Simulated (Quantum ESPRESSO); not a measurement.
# KMgF3 (Pm-3m): functionals and potentials for phonons, part 3 of 5

Wanted: the same phonon run on KMgF3 (Pm-3m) at several levels.

Quantum ESPRESSO 7.5; DFT LDA, scalar-relativistic, plane waves, PseudoDojo norm-conserving pseudopotentials.

So far, mean static dielectric tensor (ions relaxed, fixed cell): step 6 (modes with the sum rule) 6.64.

## 8. Relaxing the cell and atoms, PBE, PseudoDojo NC

Each level has its own equilibrium cell, and frequencies belong to that cell.

The potential files change with the level, under the same file names as before.

This step: DFT PBE, scalar-relativistic, plane waves, PseudoDojo norm-conserving pseudopotentials (Quantum ESPRESSO 7.5).

relax.in

```
&control
   calculation = 'vc-relax'
   prefix = 'x'
   outdir = './tmp'
   pseudo_dir = './pseudo'
   tprnfor = .true.
   tstress = .true.
   forc_conv_thr = 2.0d-05
   etot_conv_thr = 1.0d-07
   nstep = 40
/
&system
   ibrav = 0
   nat = 5
   ntyp = 3
   ecutwfc = 101
   occupations = 'fixed'
   nbnd = 22
/
&electrons
   conv_thr = 1.0d-11
   mixing_beta = 0.7
   electron_maxstep = 100
/
&ions
/
&cell
   press_conv_thr = 0.2
/
ATOMIC_SPECIES
 K      39.0983  K.upf
 Mg     24.3050  Mg.upf
 F      18.9984  F.upf
CELL_PARAMETERS angstrom
     3.906930415    0.000000000    0.000000000
     0.000000000    3.906930415    0.000000000
     0.000000000    0.000000000    3.906930415
ATOMIC_POSITIONS crystal
 K      0.500000000   0.500000000   0.500000000
 Mg     0.000000000   0.000000000   0.000000000
 F      0.500000000   0.000000000   0.000000000
 F      0.000000000   0.500000000   0.000000000
 F      0.000000000   0.000000000   0.500000000
K_POINTS automatic
 6 6 6 0 0 0
```

Launch:

```bash
> OMP_NUM_THREADS=1 mpirun -n 4 pw.x -nk 4 -in relax.in > relax.out
```

Output:

```text
[banners, grids, parts of the stress and lines that vanish by symmetry left out]
[banner, memory and clock lines left out]
Program PWSCF v.7.5

[...]
kinetic-energy cutoff     =     101.0000  Ry
     charge density cutoff     =     404.0000  Ry
     scf convergence threshold =      1.0E-11
[...]
energy convergence thresh.=      1.0E-07
     force convergence thresh. =      2.0E-05
     press convergence thresh. =      2.0E-01
     Exchange-correlation= PBE
                           (   1   4   3   4   0   0   0)
[...]
48 Sym. Ops., with inversion, found
[...]
number of k points=    20
[...]
End of self-consistent calculation
[...]
highest occupied, lowest unoccupied level (ev):     3.4716   11.3007
!    total energy              =    -327.51422112 Ry
[...]
convergence has been achieved in  12 iterations
[...]
press convergence thresh. =      2.0E-01
     Exchange-correlation= PBE
                           (   1   4   3   4   0   0   0)
[...]
48 Sym. Ops., with inversion, found
[...]
number of k points=    20
[...]
End of self-consistent calculation
[...]
highest occupied, lowest unoccupied level (ev):     2.4317    9.4237
!    total energy              =    -327.52731135 Ry
[...]
convergence has been achieved in  13 iterations
[...]
atom    1 type  1   force =     0.00000000    0.00000000    0.00000000
     atom    2 type  2   force =     0.00000000    0.00000000    0.00000000
     atom    3 type  3   force =     0.00000000    0.00000000    0.00000000
     atom    4 type  3   force =     0.00000000    0.00000000    0.00000000
     atom    5 type  3   force =     0.00000000    0.00000000    0.00000000
     Total force =     0.000000     Total SCF correction =     0.000000
[...]
total   stress  (Ry/bohr**3)                   (kbar)     P=        0.04
[...]
XML data file, charge density, pseudopotentials, collected wavefunctions
```

Elapsed: 94 s, on 4 MPI ranks of Intel Xeon at 2.70GHz, shared host; 6.3 min of CPU time.

The steps of the relaxation:

| step | energy less that of the first step (eV) | largest force (eV/Å) | pressure (GPa) | volume (Å³) |
| --- | --- | --- | --- | --- |
| 1 | 0.0000 | 0.0000 | 9.17 | 59.64 |
| 2 | -0.1213 | 0.0000 | 4.74 | 62.47 |
| 3 | -0.1755 | 0.0000 | 0.82 | 65.68 |
| 4 | -0.1775 | 0.0000 | 0.08 | 66.40 |
| 5 | -0.1775 | 0.0000 | 0.00 | 66.48 |
| 6 | -0.1775 | 0.0000 | 0.00 | 66.48 |
| 7 | -0.1781 | 0.0000 | 0.00 | 66.48 |

| conventional cell, symmetrised | before | after | change |
| --- | --- | --- | --- |
| a (Å) | 3.907 | 4.051 | +3.7 % |
| b (Å) | 3.907 | 4.051 | +3.7 % |
| c (Å) | 3.907 | 4.051 | +3.7 % |
| volume (Å³/atom) | 11.93 | 13.30 | +11.5 % |

Final coordinates:

```xyz
5
Lattice="4.0511 0.0000 0.0000 0.0000 4.0511 0.0000 0.0000 0.0000 4.0511" Properties=species:S:1:pos:R:3 pbc="T T T"
K     2.0256    2.0256    2.0256
Mg    0.0000    0.0000    0.0000
F     2.0256    0.0000    0.0000
F     0.0000    2.0256    0.0000
F     0.0000    0.0000    2.0256
```

This step gave:

```
volume per atom   : 13.30 Å³
pressure          : 0.004 GPa
gap on the k-mesh : 6.992 eV
```

The volume changes by +11.5 % from the cell with which this run began.

## 9. Ground state, PBE, PseudoDojo NC

scf.in

```
&control
   calculation = 'scf'
   prefix = 'x'
   outdir = './tmp'
   pseudo_dir = './pseudo'
   tprnfor = .true.
   tstress = .true.
/
&system
   ibrav = 0
   nat = 5
   ntyp = 3
   ecutwfc = 84.0
   occupations = 'fixed'
   nbnd = 22
/
&electrons
   conv_thr = 1.0d-12
   mixing_beta = 0.7
   electron_maxstep = 100
/
ATOMIC_SPECIES
 K      39.0983  K.upf
 Mg     24.3050  Mg.upf
 F      18.9984  F.upf
CELL_PARAMETERS angstrom
     4.051101505    0.000000000    0.000000000
     0.000000000    4.051101505    0.000000000
     0.000000000    0.000000000    4.051101505
ATOMIC_POSITIONS crystal
 K      0.500000000   0.500000000   0.500000000
 Mg     0.000000000   0.000000000   0.000000000
 F      0.500000000   0.000000000   0.000000000
 F      0.000000000   0.500000000   0.000000000
 F      0.000000000   0.000000000   0.500000000
K_POINTS automatic
 6 6 6 0 0 0
```

Launch:

```bash
> OMP_NUM_THREADS=1 mpirun -n 4 pw.x -nk 4 -in scf.in > scf.out
```

Output:

```text
[banners, grids, parts of the stress and lines that vanish by symmetry left out]
[banner, memory and clock lines left out]
Program PWSCF v.7.5

[...]
kinetic-energy cutoff     =      84.0000  Ry
     charge density cutoff     =     336.0000  Ry
     scf convergence threshold =      1.0E-12
[...]
Exchange-correlation= PBE
                           (   1   4   3   4   0   0   0)
[...]
48 Sym. Ops., with inversion, found
[...]
number of k points=    20
[...]
End of self-consistent calculation
[...]
highest occupied, lowest unoccupied level (ev):     2.4317    9.4238
!    total energy              =    -327.52721863 Ry
[...]
convergence has been achieved in  12 iterations
[...]
atom    1 type  1   force =     0.00000000    0.00000000    0.00000000
     atom    2 type  2   force =     0.00000000    0.00000000    0.00000000
     atom    3 type  3   force =     0.00000000    0.00000000    0.00000000
     atom    4 type  3   force =     0.00000000    0.00000000    0.00000000
     atom    5 type  3   force =     0.00000000    0.00000000    0.00000000
     Total force =     0.000000     Total SCF correction =     0.000000
[...]
total   stress  (Ry/bohr**3)                   (kbar)     P=       -0.04
[...]
XML data file, charge density, pseudopotentials, collected wavefunctions
```

Wall time 19 s (4 MPI ranks); 75 s of CPU time.

This step gave:

```yaml
pressure: -0.004 GPa
```

## 10. Linear response at Γ, PBE, PseudoDojo NC

It starts from a fresh copy of the ground state of step 9.

ph.in

```
phonons
&inputph
   prefix = 'x'
   outdir = './tmp'
   fildyn = 'g.dyn'
   tr2_ph = 1.0d-18
   epsil = .true.
/
0.000000000000 0.000000000000 0.000000000000
```

Launch:

```bash
> OMP_NUM_THREADS=1 mpirun -n 4 ph.x -nk 4 -in ph.in > ph.out
```

Output:

```text
[banners, grids, parts of the stress and lines that vanish by symmetry left out]
[banner, memory and clock lines left out]
Program PHONON v.7.5

[...]
Exchange-correlation= PBE
                           (   1   4   3   4   0   0   0)
[...]
kinetic-energy cut-off    =      84.0000  Ry
     charge density cut-off    =     336.0000  Ry
     convergence threshold     =      1.0E-18
[...]
Exchange-correlation= PBE
                           (   1   4   3   4   0   0   0)
[...]
q = (   0.0000000   0.0000000   0.0000000 )
     49 Sym.Ops. (with q -> -q+G )
     G cutoff =  498.7966  (  46681 G-vectors)     FFT grid: ( 45, 45, 45)
     number of k points=    20
[...]
Mode symmetry, O_h (m-3m)  point group:
[...]
Dielectric constant
[...]
End of electric fields calculation
          Dielectric constant in cartesian axis
          (       2.066327363       0.000000000       0.000000000 )
[...]
freq (    2) =       1.267806 [THz] =      42.289468 [cm-1]
     freq (    3) =       1.267806 [THz] =      42.289468 [cm-1]
     freq (    4) =       4.213486 [THz] =     140.546759 [cm-1]
     freq (    5) =       4.213486 [THz] =     140.546759 [cm-1]
     freq (    6) =       4.213486 [THz] =     140.546759 [cm-1]
     freq (    7) =       5.407525 [THz] =     180.375628 [cm-1]
     freq (    8) =       5.407525 [THz] =     180.375628 [cm-1]
     freq (    9) =       5.407525 [THz] =     180.375628 [cm-1]
     freq (   10) =       8.681298 [THz] =     289.576948 [cm-1]
     freq (   11) =       8.681298 [THz] =     289.576948 [cm-1]
     freq (   12) =       8.681298 [THz] =     289.576948 [cm-1]
     freq (   13) =      12.830766 [THz] =     427.988277 [cm-1]
     freq (   14) =      12.830766 [THz] =     427.988277 [cm-1]
     freq (   15) =      12.830766 [THz] =     427.988277 [cm-1]
[...]
Mode symmetry, O_h (m-3m)  point group:
     freq (   1-   3) =         42.3  [cm-1]   --> T_1u G_15  G_4- I
     freq (   4-   6) =        140.5  [cm-1]   --> T_1u G_15  G_4- I
     freq (   7-   9) =        180.4  [cm-1]   --> T_2u G_25  G_5-
     freq (  10-  12) =        289.6  [cm-1]   --> T_1u G_15  G_4- I
     freq (  13-  15) =        428.0  [cm-1]   --> T_1u G_15  G_4- I
```

Wall time 9.5 min (4 MPI ranks); 38 min of CPU time.

This step gave:

```yaml
miss_of_the_charge_sum_rule: 5.00e-4 e
largest_acoustic_frequency_at_the_zone_centre_before_the_sum_rule: 42.29 cm⁻¹
highest_optical_zone_centre_mode_no_lo_to_term: 428.0 cm⁻¹
lowest_optical_zone_centre_mode: 140.6 cm⁻¹
mean_high_frequency_dielectric_constant: 2.066
largest_born_charge_in_size_third_of_the_trace: 2.026 e
```

Born charge (rows field, columns displacement), before the sum rule (e), principal values of the symmetric part by kind of site:

| atom | atoms with these values | low | middle | high | mean |
| --- | --- | --- | --- | --- | --- |
| K1 | 1 | 1.18 | 1.18 | 1.18 | 1.18 |
| Mg2 | 1 | 2.03 | 2.03 | 2.03 | 2.03 |
| F3 | 3 | -1.30 | -0.96 | -0.96 | -1.07 |

In full for K1:

```
1.18 0.00 0.00
0.00 1.18 0.00
0.00 0.00 1.18
```

The acoustic modes at Γ come out as far as 42.3 cm⁻¹ from zero, where they should vanish, a sizeable error of basis and grid; the Born charges miss their sum rule by 5.0e-4 e, which is good.

## 11. Modes with the sum rule, PBE, PseudoDojo NC

dynmat.in

```
&input
   fildyn = 'g.dyn'
   asr = 'simple'
   fileig = 'dynmat.eig'
   lperm = .true.
/
```

Launch:

```bash
> dynmat.x -in dynmat.in > dynmat.out
```

Output:

```text
[banners, grids, parts of the stress and lines that vanish by symmetry left out]
[banner, memory and clock lines left out]
Program DYNMAT v.7.5

     Reading Dynamical Matrix from file g.dyn
     ...Force constants read
     ...epsilon and Z* read
     A direction for q was not specified:TO-LO splitting will be absent

     Polarizability (A^3 units)
     multiply by 0.737766 for Clausius-Mossotti correction
         5.641571    0.000000    0.000000
         0.000000    5.641571    0.000000
[...]
IR activities are in (D/A)^2/amu units

# mode   [cm-1]    [THz]      IR
    1     -0.00   -0.0000    0.0000
    2     -0.00   -0.0000    0.0000
[...]
14    425.03   12.7422    3.7063
   15    425.03   12.7422    3.7063

Electronic dielectric permittivity tensor (relative, adimensional)
[...]
... with zone-center polar mode contributions
[...]
0.000000    7.206695    0.000000
         0.000000    0.000000    7.206695

[end of the log left out, with the tail of the file of modes that dynmat.x writes under the same name]
```

The job ended after 0.7 s (1 thread).

Numbers from this step:

- highest optical zone-centre mode (no LO-TO term): 425.0 cm⁻¹
- lowest optical zone-centre mode: 138.9 cm⁻¹
- mean static dielectric constant: 7.207

Unit eigenvectors of the mass-weighted matrix after the sum rule; no LO-TO term. The modes at Γ (shares of kinetic energy by element, %):

| mode | frequency (cm⁻¹) | symmetry | K % | Mg % | F % |
| --- | --- | --- | --- | --- | --- |
| 1 | 0.0 | acoustic | 32 | 20 | 47 |
| 2 | 0.0 | acoustic | 32 | 20 | 47 |
| 3 | 0.0 | acoustic | 32 | 20 | 47 |
| 4 | 138.9 | T1u | 67 | 5 | 28 |
| 5 | 138.9 | T1u | 67 | 5 | 28 |
| 6 | 138.9 | T1u | 67 | 5 | 28 |
| 7 | 180.4 | T2u | 0 | 0 | 100 |
| 8 | 180.4 | T2u | 0 | 0 | 100 |
| 9 | 180.4 | T2u | 0 | 0 | 100 |
| 10 | 280.9 | T1u | 1 | 48 | 51 |
| 11 | 280.9 | T1u | 1 | 48 | 51 |
| 12 | 280.9 | T1u | 1 | 48 | 51 |
| 13 | 425.0 | T1u | 0 | 27 | 73 |
| 14 | 425.0 | T1u | 0 | 27 | 73 |
| 15 | 425.0 | T1u | 0 | 27 | 73 |

With PBE and PseudoDojo NC the highest optical mode lies at 425 cm⁻¹, -17.7 % from the first level, in a cell 11.5 % larger.

(Part 3 of 5 ends here.)

[Host names and launcher messages were left out of these logs when they were recorded.]

[Logs are printed without paths, hosts, clocks, repeated set-up lines and the standing remarks that a program may print on its own settings, such as how far it seeks lower states.]

[Hosts, paths, dates, database ids (printed as entryN), source tags and the programs' standing remarks are cut or masked in the printed files.]
